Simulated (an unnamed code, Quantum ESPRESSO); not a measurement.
# CsBH4 (F-43m): modes at Γ and the response to a field

Which modes does CsBH4 (F-43m) have at the zone centre?

Method: DFT LDA, scalar-relativistic, plane waves, PseudoDojo stringent norm-conserving pseudopotentials, in Quantum ESPRESSO 7.5.

### Step 1. Starting point

The structure is cubic, space group F-43m (No. 216). The conventional cell has a = 7.332 Å, b = 7.332 Å, c = 7.332 Å, α = 90.00°, β = 90.00°, γ = 90.00°. Nearest to Cs lie 12 H at 3.12 Å and 6 B at 3.67 Å. Nearest to B lie 4 H at 1.23 Å and 6 Cs at 3.67 Å. Nearest to H lie 1 B at 1.23 Å and 3 H at 2.00 Å and 3 Cs at 3.12 Å. Farther neighbours are not listed.

### Step 2. A probe with smearing

A cheap run with smearing and empty bands tells whether the crystal has a gap, which decides between fixed occupations and smearing later on.

Contents of probe.in:

```
 &control
    calculation='scf',
    prefix='x',
    outdir='./tmp',
    pseudo_dir='./pseudo',
    tprnfor=.true.,
    tstress=.true.,
    verbosity='high',
 /
 &system
    ibrav=2,
    celldm(1)=13.8554185,
    nat=6,
    ntyp=3,
    ecutwfc=68.0,
    occupations='smearing',
    smearing='gaussian',
    degauss=0.01,
 /
 &electrons
    conv_thr=1.0d-07,
    mixing_beta=0.7,
    electron_maxstep=100,
 /
ATOMIC_SPECIES
 Cs    132.9055  Cs.upf
 B      10.8100  B.upf
 H       1.0080  H.upf
ATOMIC_POSITIONS crystal
 Cs     0.000000000   0.000000000   0.000000000
 B      0.500000000   0.500000000   0.500000000
 H      0.596621620   0.596621620   0.210135140
 H      0.210135140   0.596621620   0.596621620
 H      0.596621620   0.210135140   0.596621620
 H      0.596621620   0.596621620   0.596621620
K_POINTS automatic
 4 4 4 0 0 0
```

Launch:

```bash
$ OMP_NUM_THREADS=1 mpirun -n 4 pw.x -nk 4 -in probe.in > probe.out
```

The log of the run:

```text
[banners, grids, parts of the stress and lines that vanish by symmetry left out]
Program PWSCF v.7.5
     bravais-lattice index     =            2
     lattice parameter (alat)  =      13.8554  a.u.
[...]
kinetic-energy cutoff     =      68.0000  Ry
     charge density cutoff     =     272.0000  Ry
     scf convergence threshold =      1.0E-07
[...]
Exchange-correlation= SLA  PW   NOGX NOGC
                           (   1   4   0   0   0   0   0)
[...]
24 Sym. Ops. (no inversion) found
[...]
(     0          1          0      )
                  (     0          0          1      )
[...]
(  0.0000000  1.0000000  0.0000000 )
                  (  0.0000000  0.0000000  1.0000000 )
[...]
(     1          0         -1      )
                  (     0          0         -1      )
[...]
number of k points=     8  Gaussian smearing, width (Ry)=  0.0100
[...]
End of self-consistent calculation
[...]
the Fermi energy is     1.9287 ev
!    total energy              =     -57.54906938 Ry
[...]
convergence has been achieved in   8 iterations
[...]
atom    1 type  1   force =    -0.00000000    0.00000000   -0.00000000
     atom    2 type  2   force =     0.00000000    0.00000000    0.00000000
     atom    3 type  3   force =     0.00356404   -0.00356404    0.00356404
     atom    4 type  3   force =     0.00356404    0.00356404   -0.00356404
     atom    5 type  3   force =    -0.00356404   -0.00356404   -0.00356404
     atom    6 type  3   force =    -0.00356404    0.00356404    0.00356404
[...]
Total force =     0.012346     Total SCF correction =     0.000060
[...]
total   stress  (Ry/bohr**3)                   (kbar)     P=      -11.80
[...]
XML data file, charge density, pseudopotentials, collected wavefunctions

   JOB DONE.
```

Run time: 4.1 s. Hardware: 4 MPI ranks of Arm Neoverse V2, shared host.

Numbers from this step:

```yaml
volume_per_atom: 16.42 Å³
pressure: -1.180 GPa
gap_on_the_k_mesh: 5.297 eV
```

A gap of 5.3 eV opens on this mesh, so the crystal is taken as an insulator; the start stands at -1.2 GPa.

### Step 3. Relaxation

Frequencies change by per cents with a per cent of volume, so the structure is first brought to rest at this level of theory.

Contents of relax.in:

```
 &control
    calculation='vc-relax',
    prefix='x',
    outdir='./tmp',
    pseudo_dir='./pseudo',
    tprnfor=.true.,
    tstress=.true.,
    forc_conv_thr=2.0d-05,
    etot_conv_thr=1.0d-07,
    nstep=40,
 /
 &system
    ibrav=2,
    celldm(1)=13.8554185,
    nat=6,
    ntyp=3,
    ecutwfc=68.0,
    occupations='fixed',
    nbnd=10,
 /
 &electrons
    conv_thr=1.0d-11,
    mixing_beta=0.7,
    electron_maxstep=100,
 /
 &ions
 /
 &cell
    press_conv_thr=0.1,
 /
ATOMIC_SPECIES
 Cs    132.9055  Cs.upf
 B      10.8100  B.upf
 H       1.0080  H.upf
ATOMIC_POSITIONS crystal
 Cs     0.000000000   0.000000000   0.000000000
 B      0.500000000   0.500000000   0.500000000
 H      0.596621620   0.596621620   0.210135140
 H      0.210135140   0.596621620   0.596621620
 H      0.596621620   0.210135140   0.596621620
 H      0.596621620   0.596621620   0.596621620
K_POINTS automatic
 6 6 6 0 0 0
```

Launch:

```bash
$ OMP_NUM_THREADS=1 mpirun -n 4 pw.x -nk 4 -in relax.in > relax.out
```

The log of the run:

```text
[banners, grids, parts of the stress and lines that vanish by symmetry left out]
[banner, memory and clock lines left out]
Program PWSCF v.7.5

[...]
kinetic-energy cutoff     =      68.0000  Ry
     charge density cutoff     =     272.0000  Ry
     scf convergence threshold =      1.0E-11
[...]
energy convergence thresh.=      1.0E-07
     force convergence thresh. =      2.0E-05
     press convergence thresh. =      1.0E-01
     Exchange-correlation= SLA  PW   NOGX NOGC
                           (   1   4   0   0   0   0   0)
[...]
24 Sym. Ops. (no inversion) found
[...]
number of k points=    16
[...]
End of self-consistent calculation
[...]
highest occupied, lowest unoccupied level (ev):    -0.8401    4.4570
!    total energy              =     -57.54907380 Ry
[...]
convergence has been achieved in  12 iterations
[...]
atom    1 type  1   force =     0.00000000    0.00000000   -0.00000000
     atom    2 type  2   force =     0.00000000    0.00000000    0.00000000
     atom    3 type  3   force =     0.00357692   -0.00357692    0.00357692
     atom    4 type  3   force =     0.00357692    0.00357692   -0.00357692
     atom    5 type  3   force =    -0.00357692   -0.00357692   -0.00357692
     atom    6 type  3   force =    -0.00357692    0.00357692    0.00357692
     Total force =     0.012391     Total SCF correction =     0.000001
[...]
total   stress  (Ry/bohr**3)                   (kbar)     P=      -11.82
[...]
number of bfgs steps    =   0
[...]
CELL_PARAMETERS (alat= 13.85541850)
[...]
ATOMIC_POSITIONS (crystal)
Cs              -0.0000000000       -0.0000000000       -0.0000000000
B                0.5000000000        0.5000000000        0.5000000000
H                0.5968797805        0.5968797805        0.2093606584
H                0.2093606584        0.5968797805        0.5968797805
[...]
New effective cutoffs (rho, wfc):  272.55   68.25
[...]
End of self-consistent calculation
[...]
highest occupied, lowest unoccupied level (ev):    -0.8040    4.4833
!    total energy              =     -57.54953808 Ry
[...]
convergence has been achieved in   8 iterations
[...]
atom    1 type  1   force =     0.00000000   -0.00000000    0.00000000
     atom    2 type  2   force =     0.00000000    0.00000000   -0.00000000
     atom    3 type  3   force =     0.00315186   -0.00315186    0.00315186
     atom    4 type  3   force =     0.00315186    0.00315186   -0.00315186
     atom    5 type  3   force =    -0.00315186   -0.00315186   -0.00315186
     atom    6 type  3   force =    -0.00315186    0.00315186    0.00315186
     Total force =     0.010918     Total SCF correction =     0.000001
[...]
total   stress  (Ry/bohr**3)                   (kbar)     P=      -11.73
[...]
number of bfgs steps    =   1
[...]
WARNING: bfgs curvature condition failed, Theta= 0.839
[...]
CELL_PARAMETERS (alat= 13.85541850)
[...]
ATOMIC_POSITIONS (crystal)
[...]
New effective cutoffs (rho, wfc):  274.20   68.66
[...]
End of self-consistent calculation
[...]
highest occupied, lowest unoccupied level (ev):    -0.7491    4.5234
!    total energy              =     -57.55018241 Ry
[...]
convergence has been achieved in   8 iterations
[...]
atom    1 type  1   force =    -0.00000000   -0.00000000    0.00000000
[...]
number of bfgs steps    =   6
[...]
highest occupied, lowest unoccupied level (ev):    -0.0323    5.0480
!    total energy              =     -57.55398518 Ry
[...]
convergence has been achieved in   7 iterations
[...]
Total force =     0.000576     Total SCF correction =     0.000000
[...]
total   stress  (Ry/bohr**3)                   (kbar)     P=        0.17
[...]
number of bfgs steps    =   7
[...]
highest occupied, lowest unoccupied level (ev):    -0.0312    5.0484
!    total energy              =     -57.55398550 Ry
[...]
convergence has been achieved in   7 iterations
[...]
Total force =     0.000301     Total SCF correction =     0.000000
[...]
total   stress  (Ry/bohr**3)                   (kbar)     P=        0.09
[...]
number of bfgs steps    =   8
[...]
New effective cutoffs (rho, wfc):  294.91   73.85
[...]
highest occupied, lowest unoccupied level (ev):    -0.0301    5.0487
!    total energy              =     -57.55398562 Ry
[...]
convergence has been achieved in   7 iterations
[...]
Total force =     0.000001     Total SCF correction =     0.000000
[...]
total   stress  (Ry/bohr**3)                   (kbar)     P=        0.00
[...]
number of bfgs steps    =   9
[...]
small trust_radius: resetting bfgs history
[...]
CELL_PARAMETERS (alat= 13.85541850)
[...]
ATOMIC_POSITIONS (crystal)
[...]
New effective cutoffs (rho, wfc):  294.91   73.85
[...]
End of self-consistent calculation
[...]
highest occupied, lowest unoccupied level (ev):    -0.0301    5.0487
!    total energy              =     -57.55398562 Ry
[...]
convergence has been achieved in   2 iterations
[...]
atom    5 type  3   force =    -0.00000011   -0.00000011   -0.00000011
     atom    6 type  3   force =    -0.00000011    0.00000011    0.00000011
     Total force =     0.000000     Total SCF correction =     0.000000
[...]
total   stress  (Ry/bohr**3)                   (kbar)     P=       -0.00
[...]
bfgs converged in  11 scf cycles and  10 bfgs steps
[...]
End of BFGS Geometry Optimization
     Final enthalpy           =     -57.5539856161 Ry
     File ./tmp/x.bfgs deleted, as requested
[...]
CELL_PARAMETERS (alat= 13.85541850)
[...]
ATOMIC_POSITIONS (crystal)
[...]
H                0.6010604457        0.1968186630        0.6010604457
H                0.6010604457        0.6010604457        0.6010604457
[...]
Final scf calculation at the relaxed structure.
[...]
kinetic-energy cutoff     =      68.0000  Ry
     charge density cutoff     =     272.0000  Ry
     scf convergence threshold =      1.0E-13
[...]
press convergence thresh. =      1.0E-01
     Exchange-correlation= SLA  PW   NOGX NOGC
                           (   1   4   0   0   0   0   0)
[...]
24 Sym. Ops. (no inversion) found
[...]
number of k points=    16
[...]
c_bands:  1 eigenvalues not converged
[...]
End of self-consistent calculation
[...]
highest occupied, lowest unoccupied level (ev):    -0.0299    5.0488
!    total energy              =     -57.55372084 Ry
[...]
convergence has been achieved in  16 iterations
[...]
atom    1 type  1   force =    -0.00000000   -0.00000000    0.00000000
     atom    2 type  2   force =     0.00000000    0.00000000   -0.00000000
     atom    3 type  3   force =     0.00000224   -0.00000224    0.00000224
     atom    4 type  3   force =     0.00000224    0.00000224   -0.00000224
     atom    5 type  3   force =    -0.00000224   -0.00000224   -0.00000224
     atom    6 type  3   force =    -0.00000224    0.00000224    0.00000224
     Total force =     0.000008     Total SCF correction =     0.000000
[...]
total   stress  (Ry/bohr**3)                   (kbar)     P=       -0.46
[...]
XML data file, charge density, pseudopotentials, collected wavefunctions
```

It took 62 s on 4 MPI ranks; 4.1 min of CPU time.

Step by step:

| step | energy less that of the first step (eV) | largest force (eV/Å) | pressure (GPa) | volume (Å³) |
| --- | --- | --- | --- | --- |
| 1 | 0.0000 | 0.1593 | -1.18 | 98.54 |
| 2 | -0.0063 | 0.1404 | -1.17 | 97.95 |
| 3 | -0.0151 | 0.1183 | -1.14 | 97.06 |
| 4 | -0.0268 | 0.0967 | -1.06 | 95.74 |
| 5 | -0.0418 | 0.0735 | -0.89 | 93.79 |
| 6 | -0.0580 | 0.0464 | -0.56 | 90.91 |
| 7 | -0.0668 | 0.0112 | 0.09 | 86.71 |
| 8 | -0.0668 | 0.0074 | 0.02 | 87.03 |
| 9 | -0.0668 | 0.0039 | 0.01 | 87.02 |
| 10 | -0.0668 | 0.0000 | 0.00 | 87.02 |
| 11 | -0.0668 | 0.0000 | 0.00 | 87.02 |
| 12 | -0.0632 | 0.0001 | -0.05 | 87.02 |

| conventional cell, symmetrised | before | after | change |
| --- | --- | --- | --- |
| a (Å) | 7.332 | 7.034 | -4.1 % |
| b (Å) | 7.332 | 7.034 | -4.1 % |
| c (Å) | 7.332 | 7.034 | -4.1 % |
| volume (Å³/atom) | 16.42 | 14.50 | -11.7 % |

The atoms that moved most (Å, as changes of fractional coordinates times the final cell):

| atom | dx | dy | dz | length |
| --- | --- | --- | --- | --- |
| H3 | 0.031 | -0.031 | 0.031 | 0.054 |
| H5 | -0.031 | -0.031 | -0.031 | 0.054 |
| H4 | 0.031 | 0.031 | -0.031 | 0.054 |
| H6 | -0.031 | 0.031 | 0.031 | 0.054 |

The relaxed structure:

```
Cs B H
1.0
    -3.51716    0.00000    3.51716
     0.00000    3.51716    3.51716
    -3.51716    3.51716    0.00000
Cs B H
1 1 4
Cartesian
  0.0000 0.0000 0.0000
  -3.5172 3.5172 3.5172
  -2.8063 2.8063 4.2280
  -2.8063 4.2280 2.8063
  -4.2280 2.8063 2.8063
  -4.2280 4.2280 4.2280
```

The last row of the table of steps is pw.x's closing run on a basis chosen anew for the final cell, so its energy can jump.

Numbers from this step:

```
volume per atom   : 14.50 Å³
pressure          : -0.04600 GPa
gap on the k-mesh : 5.079 eV
```

The volume changes by -11.7 % from the cell with which this run began.

### Step 4. Ground state

The response is built on this ground state, so it is converged far tighter than an energy would need. With a gap, occupations are fixed, which also allows the response to an electric field.

Contents of scf.in:

```
 &control
    calculation='scf',
    prefix='x',
    outdir='./tmp',
    pseudo_dir='./pseudo',
    tprnfor=.true.,
    tstress=.true.,
 /
 &system
    ibrav=2,
    celldm(1)=13.29292426,
    nat=6,
    ntyp=3,
    ecutwfc=68.0,
    occupations='fixed',
    nbnd=10,
 /
 &electrons
    conv_thr=1.0d-12,
    mixing_beta=0.7,
    electron_maxstep=100,
 /
ATOMIC_SPECIES
 Cs    132.9055  Cs.upf
 B      10.8100  B.upf
 H       1.0080  H.upf
ATOMIC_POSITIONS crystal
 Cs     0.000000000   0.000000000   0.000000000
 B      0.500000000   0.500000000   0.500000000
 H      0.601060446   0.601060446   0.196818663
 H      0.196818663   0.601060446   0.601060446
 H      0.601060446   0.196818663   0.601060446
 H      0.601060446   0.601060446   0.601060446
K_POINTS automatic
 6 6 6 0 0 0
```

Launch:

```bash
$ OMP_NUM_THREADS=1 mpirun -n 4 pw.x -nk 4 -in scf.in > scf.out
```

The log of the run:

```text
[banners, grids, parts of the stress and lines that vanish by symmetry left out]
[banner, memory and clock lines left out]
Program PWSCF v.7.5

[...]
kinetic-energy cutoff     =      68.0000  Ry
     charge density cutoff     =     272.0000  Ry
     scf convergence threshold =      1.0E-12
[...]
Exchange-correlation= SLA  PW   NOGX NOGC
                           (   1   4   0   0   0   0   0)
[...]
24 Sym. Ops. (no inversion) found
[...]
number of k points=    16
[...]
End of self-consistent calculation
[...]
highest occupied, lowest unoccupied level (ev):    -0.0299    5.0488
!    total energy              =     -57.55372084 Ry
[...]
convergence has been achieved in  12 iterations
[...]
atom    1 type  1   force =     0.00000000    0.00000000    0.00000000
     atom    2 type  2   force =     0.00000000    0.00000000   -0.00000000
     atom    3 type  3   force =     0.00000226   -0.00000226    0.00000226
     atom    4 type  3   force =     0.00000226    0.00000226   -0.00000226
     atom    5 type  3   force =    -0.00000226   -0.00000226   -0.00000226
     atom    6 type  3   force =    -0.00000226    0.00000226    0.00000226
     Total force =     0.000008     Total SCF correction =     0.000000
[...]
total   stress  (Ry/bohr**3)                   (kbar)     P=       -0.46
[...]
XML data file, charge density, pseudopotentials, collected wavefunctions
```

Elapsed: 6.9 s, on 4 MPI ranks; 27 s of CPU time.

The cell stands at -0.046 GPa, close enough for phonons.

[end of part 1 of 3]

[Host names and launcher messages were left out of these logs when they were recorded.]

[Logs are printed without paths, hosts, clocks, repeated set-up lines and the standing remarks that a program may print on its own settings, such as how far it seeks lower states.]

[Hosts, paths, dates, database ids (printed as entryN), source tags and the programs' standing remarks are cut or masked in the printed files.]
